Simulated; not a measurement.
# HfO2 (Fm-3m) under uniaxial strain along [110], part 2 of 2

Aim: how do the optical modes of HfO2 (Fm-3m) shift and split under this strain?

DFT LDA, scalar-relativistic, plane waves, PAW; PAW set soft_1.

So far, mean static dielectric tensor (ions relaxed, fixed cell): step 5 (modes at rest) 34.8.

## 7. Zone-centre modes of the member: uniaxial strain of +4 % along [110]

The zone-centre modes follow for uniaxial strain of +4 % along [110].

Contents of input.yaml:

```yaml
crystal:
  lattice:
    - [0.0800553918, 2.5208455073, 2.4953282249]
    - [2.5208455073, 0.0800553918, 2.4953282249]
    - [2.6009008992, 2.6009008992, 1.0e-10]
  atoms:
    - { symbol: O, position: [0.2451500324, 0.2451500324, 0.2548499676] }
    - { symbol: O, position: [0.7548499676, 0.7548499676, 0.7451500324] }
    - { symbol: Hf, position: [0.0, 0.0, 0.0] }
kpoints:
  mp_grid: { grid: [8, 8, 8] }
hamiltonian:
  xc: lda
  pseudopotentials: { kind: paw, paw: { folder: soft_1 }, xc_functional: pbe }
scf:
  occupations: { method: fixed }
output:
  eigenvalues: true
phonons:
  method: dfpt
```

On the command line:

```
$ dft run input.yaml --threads 8 --pin off --max-ram 20480MiB --backend cpu --events-out ev --progress --plain --runs-dir out
```

Numbers of over 12 decimals in the logs are rounded to 6 here.

The program printed:

```text
zone centre: on kpoints.mp_grid the ground state, and the responses unless they are solved on pairs of k-points, stand on 150 of the mesh's 512 k-points, reduced under 2 symmetry operations, with k and −k counted as one. Each operation leaves every solved displacement unchanged or reverses it
[...]
Crystal: 3 atoms, lattice volume = 31.682 Å³
Basis set: ecut = 420 eV, 619 PW (Γ), exchange–correlation on 60×60×60 points (8 copies of the dense FFT grid, shifted against one another)
Bands: 23, of which v1, the nominal top of the filled ones, is band 19 counted from 1 (18 counted from 0)
Symmetry: 8 space group operations
k-points: 150 of 512 (irreducible under 2 space group operations, time reversal used)
[...]
SCF iter   1: F=—  HF=-16594.280289 eV  |F-HF|=—  |Δ(HF+E_count)|=         —  Δρ=9.08e-2  dr2=1.99e0  ethr=3.10e-3  ⟨swp⟩=4.1  Hψ=11420  notcnv=0  defer=287
[...]
SCF iter   9: F=-16593.583401 eV  HF=-16593.583401 eV  |F-HF|=1.09e-11  |Δ(HF+E_count)|=  6.88e-10  Δρ=6.72e-7  dr2=5.41e-11  ethr=1.00e-12  ⟨swp⟩=7.5  Hψ=27041  notcnv=0
SCF 1 converged in 9 iterations: F = -16593.583401 eV  dr2 = 5.41e-11
[...]
SCF converged after 9 iterations
Free energy (F): -16593.583401 eV
[...]
Internal energy: -16593.583401 eV  (E = F + TS)
E sigma→0 (E₀):  -16593.583401 eV
Fermi energy:    15.041350 eV
[...]
--- Band table (eV; the first three rows and the last of 150) ---
  k-point 0: bands = [... 15 lower, 9.4705, 14.2179, 14.3405, 14.4243, 18.6845, 18.7443, 20.7955, 25.4238]
  k-point 1: bands = [... 15 lower, 9.7099, 13.9090, 13.9595, 14.0892, 19.0012, 19.0050, 21.3941, 24.6284]
  k-point 2: bands = [... 15 lower, 10.7508, 12.9830, 13.4983, 13.5074, 19.3522, 19.5142, 22.0322, 23.9450]
  k-point 149: bands = [... 15 lower, 11.6272, 12.9692, 13.5972, 15.0413, 18.6022, 20.4471, 21.8703, 22.8595]
[...]
ASR residual: 2.937e-4 → 0.000e0 eV/Å²; symmetrization residual: 6.671e-6 eV/Å²
  ASR residual per site (eV/Å²): 2.11e-4 2.11e-4 2.94e-4
  Γ frequencies (cm⁻¹): 0.00 0.00 0.00 189.94 242.32 269.57 568.46 586.80 601.14
  non-analytic LO–TO correction: not included (Born effective charges unavailable; polar crystals: no LO–TO splitting at Γ)
```

The job ended after 15 s (8 threads of Arm Neoverse N1, shared host; peak memory 0.65 GiB; 100 s of CPU time).

This step gave:

```
sum-rule residual before enforcement                    : 2.94e-4 eV/Å²
point group                                             : mmm
highest optical mode at the zone centre (no LO-TO term) : 601.1 cm⁻¹
lowest optical zone-centre mode                         : 189.9 cm⁻¹
```

Without the LO-TO term. Patterns of degenerate modes are one choice out of their space. Modes at Γ, with each element's share of the kinetic energy:

| mode | frequency (cm⁻¹) | symmetry | O % | Hf % |
| --- | --- | --- | --- | --- |
| 1 | 0.0 | acoustic | 15 | 85 |
| 2 | 0.0 | acoustic | 15 | 85 |
| 3 | 0.0 | acoustic | 15 | 85 |
| 4 | 189.9 | B2u | 85 | 15 |
| 5 | 242.3 | B1u | 85 | 15 |
| 6 | 269.6 | B3u | 85 | 15 |
| 7 | 568.5 | B3g | 100 | 0 |
| 8 | 586.8 | B2g | 100 | 0 |
| 9 | 601.1 | Ag | 100 | 0 |

Displacements in mode 4 (189.9 cm⁻¹), the largest set to 1:
```
O1   1.00  1.00  0.00
O2   1.00  1.00  0.00
Hf3 -0.18 -0.18  0.00
```

Displacements in mode 8 (586.8 cm⁻¹), the largest set to 1:
```
O1  -1.00  1.00  0.00
O2   1.00 -1.00  0.00
Hf3  0.00  0.00  0.00
```

Without the LO-TO term the lowest optical mode is real, 190 cm⁻¹, and the highest lies at 601.1 cm⁻¹.

## 8. A member of the series: uniaxial strain of -4 % along [110]

The cell takes a uniaxial strain of -4 % along [110]. The strained length and the angles are held, while the rest of the cell and the atoms relax.

input.yaml, the sections that differ from step 7:

```yaml
crystal:
  lattice:
    - [-0.0744404, 2.4752719992, 2.5073822099]
    - [2.4752719992, -0.0744404, 2.5073822099]
    - [2.4008315992, 2.4008315992, 0.0]
  atoms:
    - { symbol: O, position: [0.254280269, 0.254280269, 0.245719731] }
    - { symbol: O, position: [0.745719731, 0.745719731, 0.754280269] }
    - { symbol: Hf, position: [0.0, 0.0, 0.0] }
  conventional_axes: [[0, 0, 1], [1, -1, 0], [1, 1, -1]]
output:
  forces: true
  stress: true
  eigenvalues: true
relax:
  adjacent_minimum: "off"
  f_tol: 0.001
  max_steps: 60
  cell: { stress_tol: 0.01, fix: [a, angles] }
# kpoints, hamiltonian, scf: as in step 7
# phonons: removed
```

The program printed:

```text
[...]
Crystal: 3 atoms, lattice volume = 30.698 Å³
Basis set: ecut = 420 eV, 587 PW (Γ)
Bands: 23, of which v1, the nominal top of the filled ones, is band 19 counted from 1 (18 counted from 0)
Symmetry: 8 space group operations
[...]
k-points: 95 of 512
[...]
--- Relaxed structure (5 steps of the walk, 5 accepted, 2 SCFs on fresh bases) ---
[...]
cell:  # Å, volume = 30.9289 Å³
    - [-0.082644, 2.483475, 2.510126]
    - [2.483475, -0.082644, 2.510126]
    - [2.4008315992, 2.4008315992, 0.0]
  atoms:
    - { symbol: O, position: [0.255770, 0.255770, 0.244230] }
    - { symbol: O, position: [0.744230, 0.744230, 0.755770] }
[...]
[key lines of the parts left out:]
SCF converged after 6 iterations
Free energy (F): -16593.579354 eV
Fermi energy:    15.471036 eV
P = ⅓ Tr σ = 3.5152 GPa (35.152 kbar)
```

Wall time 6.9 s (8 threads); peak memory 0.41 GiB; 43 s of CPU time.

Step by step:

| step | energy less that of the first step (eV) | largest force component (eV/Å) | pressure (GPa) | volume (Å³) |
| --- | --- | --- | --- | --- |
| 1 | 0.0000 | 0.1196 | 5.84 | 30.70 |
| 2 | -0.0011 | 0.0531 | 3.49 | 30.92 |
| 3 | -0.0013 | 0.0038 | 3.38 | 30.93 |
| 4 | -0.0014 | 0.0007 | 3.53 | 30.92 |
| 5* | -0.0027 | 0.0004 | 3.60 | 30.92 |
| 6 | -0.0026 | 0.0001 | 3.52 | 30.93 |
| 7* | -0.0027 | 0.0000 | 3.52 | 30.93 |

Relaxation steps marked * repeat the geometry before them on a plane-wave basis chosen anew for their cell, so energy and pressure can jump there.

Forces are held to the 8 operations that the run works with; a distortion that breaks them can't arise in this run.

| conventional cell, symmetrised | before | after | change |
| --- | --- | --- | --- |
| a (Å) | 3.395 | 3.395 | -0.0 % |
| b (Å) | 3.606 | 3.629 | +0.6 % |
| c (Å) | 5.015 | 5.020 | +0.1 % |
| volume (Å³/atom) | 10.23 | 10.31 | +0.8 % |

The relaxed structure:

```xyz
3
Lattice="-0.0826 2.4835 2.5101 2.4835 -0.0826 2.5101 2.4008 2.4008 0.0000" Properties=species:S:1:pos:R:3 pbc="T T T"
O     1.2004    1.2004    1.2840
O     3.6012    3.6012    3.7362
Hf    0.0000    0.0000    0.0000
```

Numbers from this step:

```
pressure          : 3.515 GPa
gap on the k-mesh : 3.657 eV
volume per atom   : 10.31 Å³
```

The largest force component left is 0.0078 meV/Å.

## 9. Zone-centre modes of the member: uniaxial strain of -4 % along [110]

The zone-centre modes follow for uniaxial strain of -4 % along [110].

input.yaml, the sections that differ from step 8:

```yaml
crystal:
  lattice:
    - [-0.0826437383, 2.4834753375, 2.5101259301]
    - [2.4834753375, -0.0826437383, 2.5101259301]
    - [2.4008315992, 2.4008315992, 0.0]
  atoms:
    - { symbol: O, position: [0.2557704338, 0.2557704338, 0.2442295662] }
    - { symbol: O, position: [0.7442295662, 0.7442295662, 0.7557704338] }
    - { symbol: Hf, position: [0.0, 0.0, 0.0] }
output:
  eigenvalues: true
phonons:
  method: dfpt
# kpoints, hamiltonian, scf: as in step 8
# relax: removed
```

The program printed:

```text
[...]
Crystal: 3 atoms, lattice volume = 30.929 Å³
Basis set: ecut = 420 eV, 587 PW (Γ), exchange–correlation on 48×48×48 points (8 copies of the dense FFT grid, shifted against one another)
Bands: 23, of which v1, the nominal top of the filled ones, is band 19 counted from 1 (18 counted from 0)
Symmetry: 8 space group operations
k-points: 150 of 512 (irreducible under 2 space group operations, time reversal used)
[...]
k-point 2: bands = [... 15 lower, 11.3687, 13.3107, 13.8902, 13.8941, 20.0130, 20.1960, 22.6634, 25.3820]
  k-point 149: bands = [... 15 lower, 12.0811, 13.4772, 14.0919, 15.3753, 19.1284, 21.0518, 22.3444, 23.4698]
[...]
ASR residual: 2.121e-4 → 0.000e0 eV/Å²; symmetrization residual: 5.482e-7 eV/Å²
  ASR residual per site (eV/Å²): 2.12e-4 2.12e-4 1.92e-4
  Γ frequencies (cm⁻¹): 0.00 0.00 0.00 221.24 264.73 290.60 599.67 604.67 616.06
[...]
[key lines of the parts left out:]
SCF converged after 9 iterations
Free energy (F): -16593.579356 eV
Fermi energy:    15.471040 eV
```

Elapsed: 14 s, on 8 threads; peak memory 0.64 GiB; 91 s of CPU time.

Numbers from this step:

```yaml
sum_rule_residual_before_enforcement: 2.12e-4 eV/Å²
highest_optical_mode_at_the_zone_centre_no_lo_to_term: 616.1 cm⁻¹
lowest_optical_zone_centre_mode: 221.2 cm⁻¹
```

Without the LO-TO term. Patterns of degenerate modes are one choice out of their space. The modes at Γ (shares of kinetic energy by element, %):

| mode | frequency (cm⁻¹) | symmetry | O % | Hf % |
| --- | --- | --- | --- | --- |
| 1 | 0.0 | acoustic | 15 | 85 |
| 2 | 0.0 | acoustic | 15 | 85 |
| 3 | 0.0 | acoustic | 15 | 85 |
| 4 | 221.2 | B2u | 85 | 15 |
| 5 | 264.7 | B1u | 85 | 15 |
| 6 | 290.6 | B3u | 85 | 15 |
| 7 | 599.7 | Ag | 100 | 0 |
| 8 | 604.7 | B3g | 100 | 0 |
| 9 | 616.1 | B2g | 100 | 0 |

Without the LO-TO term the lowest optical mode is real, 221 cm⁻¹, and the highest lies at 616.1 cm⁻¹.

## 10. The series together

The members are set side by side, also those not shown above.

Stress is positive in compression; energies are extrapolated to zero smearing, and E0 is that at rest; the edges not held and the atoms are relaxed in each cell. State of the crystal along the series:

| strain (%) | stress along the axis (GPa) | free strain along [-110] (%) | free strain along [001] (%) | E - E0 (meV/atom) | gap on mesh (eV) |
| --- | --- | --- | --- | --- | --- |
| -4 | 10.54 | 2.609 | 0.3703 | 13.57 | 3.657 |
| -3 | 7.732 | 1.953 | 0.2606 | 7.461 | 3.659 |
| -2 | 5.053 | 1.297 | 0.1629 | 3.23 | 3.66 |
| -1 | 2.492 | 0.6429 | 0.07635 | 0.7564 | 3.661 |
| 0 | 0.001431 | 0 | 0 | 0 | 3.661 |
| 1 | -2.432 | -0.6301 | -0.0674 | 0.727 | 3.638 |
| 2 | -4.829 | -1.243 | -0.1265 | 3.059 | 3.612 |
| 3 | -7.194 | -1.835 | -0.1772 | 6.906 | 3.586 |
| 4 | -9.541 | -2.402 | -0.2214 | 12.22 | 3.561 |

Without the LO-TO term; optical modes are counted from below at rest and tracked from member to member by their patterns, and modes that stay within 0.3 cm⁻¹ of each other stand once; labels, where given, are those at rest, then, where named, those of the strained cell; the edges not held and the atoms are relaxed in each cell. Optical modes along the series:

| strain (%) | optical mode 1 T1u single part (cm⁻¹) | optical mode 2 T1u single part (cm⁻¹) | optical mode 3 T1u single part (cm⁻¹) | optical mode 4 T2g single part (cm⁻¹) | optical mode 5 T2g single part (cm⁻¹) | optical mode 6 T2g to Ag single part (cm⁻¹) |
| --- | --- | --- | --- | --- | --- | --- |
| -4 | 290.6 | 264.7 | 221.2 | 616.1 | 604.7 | 599.7 |
| -3 | 281.1 | 259.6 | 228.8 | 611.8 | 602.8 | 598.1 |
| -2 | 270.9 | 255.2 | 235.9 | 607.1 | 600.8 | 597 |
| -1 | 260.1 | 251.4 | 242.4 | 602.1 | 598.7 | 596.5 |
| 0 | 248.3 | 248.3 | 248.3 | 596.5 | 596.5 | 596.5 |
| 1 | 235.8 | 246 | 254.1 | 590.3 | 594.1 | 597 |
| 2 | 222 | 244.2 | 259.5 | 583.6 | 591.7 | 598 |
| 3 | 206.8 | 243 | 264.7 | 576.4 | 589.3 | 599.4 |
| 4 | 189.9 | 242.3 | 269.6 | 568.5 | 586.8 | 601.1 |

Value and slope at zero strain of a cubic (a lower polynomial where under five rows exist) through the rows within 2 % of rest. Slopes at rest:

| mode | frequency (cm⁻¹) | shift per percent of strain (cm⁻¹) | shift per GPa of compressive stress (cm⁻¹) |
| --- | --- | --- | --- |
| optical mode 1 T1u single part | 248.4 | -12.12 | 4.93 |
| optical mode 2 T1u single part | 248.4 | -2.73 | 1.11 |
| optical mode 3 T1u single part | 248.4 | 5.84 | -2.38 |
| optical mode 4 T2g single part | 596.5 | -5.85 | 2.38 |
| optical mode 5 T2g single part | 596.5 | -2.31 | 0.94 |
| optical mode 6 T2g to Ag single part | 596.5 | 0.28 | -0.11 |

## 11. What came out

```
members                                                          : 9
highest optical mode at the zone centre (no LO-TO term), at rest : 596.5 cm⁻¹
Young’s modulus along [110]                                      : 246 GPa
optical mode 3 T1u single part, shift per percent                : 5.84 cm⁻¹
optical mode 4 T2g single part, shift per percent                : -5.85 cm⁻¹
optical mode 5 T2g single part, shift per percent                : -2.31 cm⁻¹
optical mode 6 T2g to Ag single part, shift per percent          : 0.28 cm⁻¹
```

What this shows: The stress changes by 2.46 GPa for each percent, a Young’s modulus of 246 GPa along [110]. For each percent the free edges respond with -0.64 % along [-110] and -0.07 % along [001]. The strain lowers the symmetry: the level at 596.5 cm⁻¹ splits, into 616.1, 604.7 and 599.7 cm⁻¹ at -4 %. Within 2 % of rest optical mode 2 T1u single part and optical mode 6 T2g to Ag single part bend away from a straight line, so a single slope holds only near rest. The fastest shift in the table of slopes is -12.1 cm⁻¹ for each percent (optical mode 1 T1u single part), or 4.9 cm⁻¹ for each GPa of compressive stress. For small strain, the measured shift of a line that Raman or infrared light can see, divided by its slope, estimates the stress, if the state of stress is of this kind. For infrared-active modes these slopes hold for the transverse lines; longitudinal ones carry the field and shift otherwise. These are harmonic frequencies at zero temperature: anharmonic shifts, linewidths and thermal expansion are left out. Spin-orbit coupling is left out, which can matter for the heavy elements here. The PAW files were made for PBE; the program adapts parts of them to the functional of the run, but their partial waves stay those of PBE, an approximation that was not tested in this session. Only the zone centre was solved, so an instability at another wavevector cannot show here. The cubic phase of this oxide is a high-temperature one, known to be unstable at zero temperature to an oxygen mode at X.

[Logs are printed without paths, hosts, clocks, repeated set-up lines and the standing remarks that a program may print on its own settings, such as how far it seeks lower states.]

[Hosts, paths, dates, database ids (printed as entryN), source tags and the programs' standing remarks are cut or masked in the printed files.]
